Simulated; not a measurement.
# Calculated records

```
Bands by layer and vacuum level of bilayer HfNCl
1.0
     3.56459    0.00000    0.00000
    -1.78229    3.08702    0.00000
     0.00000    0.00000   30.72836
Cl Hf N
4 4 4
Direct
  0.00000 0.00000 0.74479
  0.00000 0.00000 0.54547
  0.33333 0.66667 0.45453
  0.33333 0.66667 0.25521
  0.33333 0.66667 0.68684
  0.66667 0.33333 0.60304
  0.66667 0.33333 0.39696
  0.00000 0.00000 0.31316
  0.66667 0.33333 0.67265
  0.33333 0.66667 0.61721
  0.00000 0.00000 0.38279
  0.66667 0.33333 0.32735
# method: DFT, PBEsol, plane-wave PAW, default files, scalar-relativistic
# program: unnamed code
# settings of one run: cutoff 420 eV, 12×12×1 k-mesh, Fermi-Dirac occupations, smearing width 0.02 eV, photon energies (21.2, 60, 600, 1486.7, 5950) eV, gaussian fwhm 0.2 eV, lorentzian fwhm at zero 0.2 eV, lorentzian slope 0.05 eV per eV, sample temperature 300 K, light unpolarised, analyser angle 90 deg from the beam (unpolarised) or the polarisation (linear), emission gaussian fwhm 0.8 eV, DOS method Gaussian, spectral half width 0.08 eV, supercell matrix ([1, 0, 0], [0, 1, 0], [0, 0, 1]), paw, PAW set soft 2
# cost: 7 runs, 6.1 min in all on 4 threads of Arm Neoverse V2, shared host (the runs of this entry)
# notes: The program’s warnings: xc potential rough in thin density. Spin–orbit coupling is left out, which matters for the heavy atoms here. The affinity uses the Kohn–Sham gap, which is too small, so the true affinity is lower and the true ionisation potential usually higher.
# ionisation potential: 6.56 eV
# electron affinity (Kohn–Sham): 4.36 eV
# Hf 5d centre of the filled part above −10 eV, from the plotted curve, layer 3: -3.17 eV
```

[Logs are printed without paths, hosts, clocks, repeated set-up lines and the standing remarks that a program may print on its own settings, such as how far it seeks lower states.]

[Hosts, paths, dates, database ids (printed as entryN), source tags and the programs' standing remarks are cut or masked in the printed files.]

[Maps of the electrostatic potential energy from the program leave out the sawtooth potential of an applied field or a dipole correction, so their vacuum need not be flat; work functions include it.]
